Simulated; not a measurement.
# Na2MgCl4 (Pbam): Br_Cl, q = 0, part 2 of 2

Aim: the structure, spin and electronic states of Br_Cl in Na2MgCl4 (Pbam) with charge 0. The model is a cell of 42 host atoms with 1 Cl taken out and 1 Br put in.

Plane-wave PAW DFT, PBEsol; relaxation and single points of a defect supercell.

So far: The starting structure; Relaxing the atoms, PBEsol.

### Step 3. Single point on the relaxed structure

Level of this step: plane-wave PAW DFT, PBEsol; single point of a neutral defect supercell on the structure relaxed with PBEsol.

This run also reports how far each state near the gap is spread.

Input file q0.point/input.yaml:

```yaml
crystal:
  checkpoint: "../q0.relax.run"
  host: checkpoint
basis:
  ecutwfc: 420
  xc_grid: 2
hamiltonian:
  xc: pbesol
kpoints:
  mp_grid: { grid: [1, 1, 1], shift: [0.25, 0.25, 0.25] }
scf:
  occupations: { method: fixed }
  max_iter: 100
output:
  forces: true
  eigenvalues: true
  charged_corrections:
    epsilon: [2.7, 2.76, 2.77]
    static_epsilon: [6.43, 8.7, 6.62]
    defect_position: [0.620101, 0.30343, 0.666667]
  eigenstates: { localisation: true }
  populations: true
  band_densities: [{ bands: [v1, v1] }, { bands: [c1, c1] }]
  write_density: true
  write_potential: true
  volumetric_format: npy
checkpoint:
  read: "../q0.relax.run"
  write: "../q0.point.run"
  compress: false
  write_wavefunctions: false
  write_every: 100000
```

Started as:

```bash
$ dft run input.yaml --threads 2 --pin off --max-ram 3768MiB --backend cpu --events-out ev --progress --plain --runs-dir out
```

Numbers of over 12 decimals in the logs are rounded to 6 here.

The log of the run:

```text
[...]
crystal.checkpoint: the structure is that of <dir>, a `relax` run, at its step 4: its result, under pbesol at a charge of 0 e; 42 atoms read, 0 with a starting moment; crystal.structure_sha256 for this input is
[...]
Crystal: 42 atoms, lattice volume = 922.779 Å³
Basis set: ecut = 420 eV, 18023 PW (Γ), exchange–correlation on 96×160×160 points (8 copies of the dense FFT grid, shifted against one another)
Bands: 210, of which v1, the nominal top of the filled ones, is band 168 counted from 1 (167 counted from 0)
Symmetry: 1 space group operations
[...]
k-points: 1
[...]
Stability of the state it starts from, as read at its close in the unpolarized treatment: not read negative (Ritz values of 1 − χ₀K, real part plus size of imaginary part, from 1.0 to 1.3, by its mixing steps under no symmetry)
[...]
SCF iter   1: F=—  HF=-56394.135261 eV  |F-HF|=—  |Δ(HF+E_count)|=         —  Δρ=2.43e-6  dr2=4.91e-8  ethr=4.62e-11  ⟨swp⟩=3.0  Hψ=515  notcnv=0
[...]
SCF iter   2: F=-56394.135261 eV  HF=-56394.135261 eV  |F-HF|=3.15e-8  |Δ(HF+E_count)|=   3.61e-8  Δρ=1.23e-6  dr2=1.91e-8  ethr=1.46e-11  ⟨swp⟩=7.0  Hψ=1083  notcnv=0
SCF 1 converged in 2 iterations: F = -56394.135261 eV  dr2 = 1.91e-8
[...]
SCF converged after 2 iterations
Free energy (F): -56394.135261 eV
[...]
Internal energy: -56394.135261 eV  (E = F + TS)
E sigma→0 (E₀):  -56394.135261 eV
Fermi energy:    2.009042 eV
[...]
--- Forces (eV/Å), atoms counted from 1 ---
  atom   1  Na    -0.00041978     0.01151276     0.00140474
  atom   2  Na     0.00653173     0.00027335    -0.00235120
  [... 13 atoms left out ...]
  atom  16  Na     0.00349689    -0.00955362     0.00700160
  atom  17  Na     0.00008973    -0.01010201     0.00606569
  [... 9 atoms left out ...]
  atom  27  Cl    -0.00220569    -0.00920029    -0.00387375
  atom  28  Cl     0.00165507     0.00307954    -0.00710421
  [... 1 atom left out ...]
  atom  30  Na     0.00662655    -0.00460672    -0.00099206
  atom  31  Na    -0.00558612    -0.00321274    -0.01009534
  [... 1 atom left out ...]
  atom  33  Mg    -0.00963248     0.01333523     0.01598208
  [... 3 atoms left out ...]
  atom  37  Br    -0.00475031     0.01262951    -0.00579927
  [... 3 atoms left out ...]
  atom  41  Cl    -0.00045719    -0.00099666     0.00454972
  atom  42  Cl     0.00429923     0.00197104     0.00610946
  max |Σ_I F_I| component: 1.52e-4 eV/Å
--- Band table (eV) ---
[...]
--- Löwdin populations: 42 sites ---
  site symbol       q [e]
     0     Na      8.3096
     1     Na      8.3094
  [... 13 atoms left out ...]
    15     Na      8.3189
    16     Na      8.3209
  [... 9 atoms left out ...]
    26     Cl      7.6663
    27     Cl      7.6670
  [... 1 atom left out ...]
    29     Na      8.3190
    30     Na      8.3208
  [... 1 atom left out ...]
    32     Mg      8.5177
  [... 3 atoms left out ...]
    36     Br      7.5911
  [... 3 atoms left out ...]
    40     Cl      7.6666
    41     Cl      7.6673
  spilling = 0.004143 (of n_electrons = 336.000000)
--- Band densities, each state counted as filled ---
  window                                       electrons  max residual (eV)  cut levels
  bands: [v1, v1]                               2.000000            9.1e-10           0
  bands: [c1, c1]                               2.000000             8.2e-5           0
```

Elapsed: 14 s, on 2 threads of Arm Neoverse V2, shared host; peak memory 1.2 GiB.

From eigenstates.tsv, first k-point; energies on the run's zero. The participation number counts the atoms that a state is spread over, of 42; bands count from 0.

| spin | band | energy (eV) | occupation | participation | largest share on | share |
| --- | --- | --- | --- | --- | --- | --- |
| both | 162 | 1.712 | 2.00 | 17.8 | Cl36 | 0.10 |
| both | 163 | 1.733 | 2.00 | 19.5 | Cl26 | 0.09 |
| both | 164 | 1.764 | 2.00 | 20.4 | Cl13 | 0.09 |
| both | 165 | 1.895 | 2.00 | 8.2 | Br37 | 0.30 |
| both | 166 | 1.965 | 2.00 | 4.4 | Br37 | 0.45 |
| both | 167 | 2.009 | 2.00 | 5.8 | Br37 | 0.36 |
| both | 168 | 7.585 | 0.00 | 39.6 | Mg33 | 0.04 |
| both | 169 | 8.330 | 0.00 | 37.5 | Mg34 | 0.04 |
| both | 170 | 8.474 | 0.00 | 39.1 | Mg33 | 0.04 |
| both | 171 | 8.548 | 0.00 | 29.5 | Mg5 | 0.07 |
| both | 172 | 8.736 | 0.00 | 35.1 | Mg6 | 0.06 |

Under PBEsol at one point at (¼, ¼, ¼), the highest filled state is spread over 6 of 42 atoms, and the lowest empty one, 5.58 eV above it, is spread over 40 of 42 atoms.

Löwdin populations of the atoms near the centre, and their excess over far atoms of the same element, which can also hold differences between inequivalent host sites (the log counts sites from 0):

| atom | distance from the centre (Å) | electrons | excess |
| --- | --- | --- | --- |
| Br37 | 0.07 | 7.591 | - |
| Mg33 | 2.53 | 8.518 | 0.014 |
| Na16 | 2.86 | 8.319 | 0.009 |
| Na30 | 2.86 | 8.319 | 0.009 |
| Na17 | 2.88 | 8.321 | 0.011 |
| Na31 | 2.89 | 8.321 | 0.011 |
| Cl27 | 3.53 | 7.666 | 0.005 |
| Cl41 | 3.53 | 7.667 | 0.006 |

Smooth density of the highest filled band in the ac plane at fractional y = 0.304, through the centre, with atoms of Na and Cl and Br within 0.45 Å of it.

Values in Å⁻³, 13 rows by 16 columns, each cell a mean:
```
0.00 0.00 0.00 0.00 0.00 0.00 0.00 0.00 0.00 0.00 0.00 0.00 0.00 0.00 0.00 0.00
0.00 0.00 0.00 0.00 0.00 0.00 0.00 0.00 0.00 0.00 0.00 0.00 0.00 0.00 0.00 0.00
0.00 0.00 0.00 0.00 0.00 0.00 0.00 0.00 0.00 0.00 0.00 0.01 0.01 0.00 0.00 0.00
0.00 0.00 0.00 0.00 0.00 0.00 0.01 0.04 0.07 0.03 0.02 0.12 0.07 0.02 0.00 0.00
0.00 0.00 0.00 0.00 0.00 0.00 0.02 0.07 0.16 0.09 0.01 0.16 0.11 0.03 0.01 0.00
0.00 0.00 0.00 0.00 0.00 0.00 0.00 0.01 0.02 0.02 0.00 0.01 0.01 0.01 0.00 0.00
0.00 0.00 0.00 0.00 0.00 0.00 0.00 0.00 0.00 0.00 0.00 0.00 0.00 0.00 0.00 0.00
0.00 0.00 0.00 0.00 0.00 0.00 0.00 0.00 0.00 0.00 0.00 0.00 0.00 0.00 0.00 0.00
0.00 0.00 0.00 0.00 0.00 0.00 0.00 0.00 0.00 0.00 0.00 0.00 0.00 0.00 0.00 0.00
0.00 0.00 0.00 0.00 0.00 0.00 0.00 0.00 0.00 0.00 0.00 0.00 0.00 0.00 0.00 0.00
0.00 0.00 0.00 0.00 0.00 0.00 0.00 0.00 0.00 0.00 0.00 0.00 0.00 0.00 0.00 0.00
0.00 0.00 0.00 0.00 0.00 0.00 0.00 0.00 0.00 0.00 0.00 0.00 0.00 0.00 0.00 0.00
0.00 0.00 0.00 0.00 0.00 0.00 0.00 0.00 0.00 0.00 0.00 0.00 0.00 0.00 0.00 0.00
```
Columns run along a (6.9 Å), rows up along c (11.4 Å). Atoms in or near the plane, at fractional coordinates: Na at (0.91, 0.17), Cl at (0.62, 0.00), Na at (0.92, 0.50), Cl at (0.62, 0.34), Na at (0.92, 0.84), Br at (0.62, 0.67).

Smooth density of the lowest empty band in the ac plane at fractional y = 0.304, through the centre, with atoms of Na and Cl and Br within 0.45 Å of it.

Ten steps, logarithmic in the rise over the least value, from '_' (0.02 × 1e-2 Å⁻³) to '@' (1.05 × 1e-2 Å⁻³), each cell a mean:
```
##****++++++++==::**@@@@%%%%====**####
##******++++++==----**####==::++****##
++******++++++++==--..____..==++====++
--++**++++++++++++==--------====--****
==++++++======++====--....::------++==
****++==========--....==++==::--==++++
****++========--::==##%%%%%%**--++****
****++++======--::##@@####@@##--++****
##****++++++==--::**@@@@##%%**--++**##
##******++++==--..--**%%##++::==++****
********++++++==--::....____--======++
==++**++++++++======--::::--====--****
==++++++++==++++====--::::--====--++++
****++++====++++==::__--==--::==++++++
##**++======++==----**%%@@%%====****##
##**++++++++++==::**@@%%%%@@**--**####
##****++++++++==::**@@@@@@%%====**####
####****++++++==--::**####==::++****##
********++++++++==--..____::==++==++++
==****++++++++++++====----====--++##**
++**++++++==++++++==----::--======**++
****++++====++++==--__--==::::==++++**
##**++======++==----##%%@@%%====**####
##**++++++++++==::**@@%%@@@@**--**####
```
Columns run along a (6.9 Å), rows up along c (11.4 Å). Atoms in or near the plane, at fractional coordinates: Na at (0.91, 0.17), Cl at (0.62, 0.00), Na at (0.92, 0.50), Cl at (0.62, 0.34), Na at (0.92, 0.84), Br at (0.62, 0.67).

Electrostatic potential energy in the ac plane at fractional y = 0.304, through the centre, with atoms of Na and Cl and Br within 0.45 Å of it. With pseudopotentials it is smooth inside the atoms' cores, unlike the true potential.

Ten even steps from '0' (-52 eV) to '9' (9 eV), each cell a mean:
```
9999999998411489999
9999999999866899999
8999999999999999756
6899999999999998400
7999999999999998623
9999999999988999888
9999999998521489999
9999999997100069999
9999999998200179999
9999999999755799999
8999999999999999866
6899999999999998400
7999999999999998512
8999999999998999878
9999999999633689999
9999999998300279999
9999999998411489999
9999999999876899999
8999999999999998756
7999999999999997201
7999999999999998413
9999999999999999878
9999999999644699999
9999999998300279999
```
Columns run along a (6.9 Å; values clipped at the 3rd and 97th percentile), rows up along c (11.4 Å). Atoms in or near the plane, at fractional coordinates: Na at (0.91, 0.17), Cl at (0.62, 0.00), Na at (0.92, 0.50), Cl at (0.62, 0.34), Na at (0.92, 0.84), Br at (0.62, 0.67).

From the caveats of place-levels on the PBEsol run of this state at one point at (¼, ¼, ¼), each cut to its opening words:

- charge 0: its displacements don't fall off away from the defect: farther atoms stand 0.037 Å off the host's places

### Step 4. Summary of results

| Property | Result |
| --- | --- |
| charge | 0 |
| total moment | none, the run has no spin polarisation |
| energy gained in the first finished relaxation of this state as set up | 0.38 eV, from the randomly displaced start |
| largest displacement from the ideal sites | 0.12 Å |
| neighbours of Br37 | Mg 2.59, Na 2.85, Na 2.85, Na 2.86, Na 2.86, Cl 3.58, Cl 3.59 Å |
| move of Br37 off its site | 0.06 Å |
| highest filled state at the first k-point | spread over 6 of 42 atoms |
| lowest empty state at the first k-point | 5.58 eV above it, spread over 40 of 42 atoms |

What this shows: At charge 0 the cell relaxes by 0.38 eV from its start (a figure that depends in part on that start) in its first finished relaxation; after the last one (PBEsol) atoms stand up to 0.12 Å from the ideal sites; at the first k-point the highest filled state is spread over 6 of 42 atoms and the lowest empty one lies 5.58 eV above it. place-levels (PBEsol) holds charge 0 at 0 μB, and puts (+1/0) at 0.00 eV (with band filling) and (0/−1) at 5.00 eV (with band filling) above the valence top, with a gap of 4.91 eV. The energy fell by 0.376 eV from the randomly displaced start; against the sites as typed, Na31 ends farthest off, by 0.12 Å, once the mean shift is taken out. Keep in mind: one k-point off the zone centre stands for the whole zone; the images are only 6.9 Å apart; PBEsol makes the gap too small and tends to spread out bound carriers.

[Logs are printed without paths, hosts, clocks, repeated set-up lines and the standing remarks that a program may print on its own settings, such as how far it seeks lower states.]

[Hosts, paths, dates, database ids (printed as entryN), source tags and the programs' standing remarks are cut or masked in the printed files.]

[A defect's name tells the site on which it was built; relaxed atoms can leave that site.]

[For some hosts the program warned that the k-mesh of the response run may be too coarse for force constants and the static dielectric constant; such warnings are not shown here.]
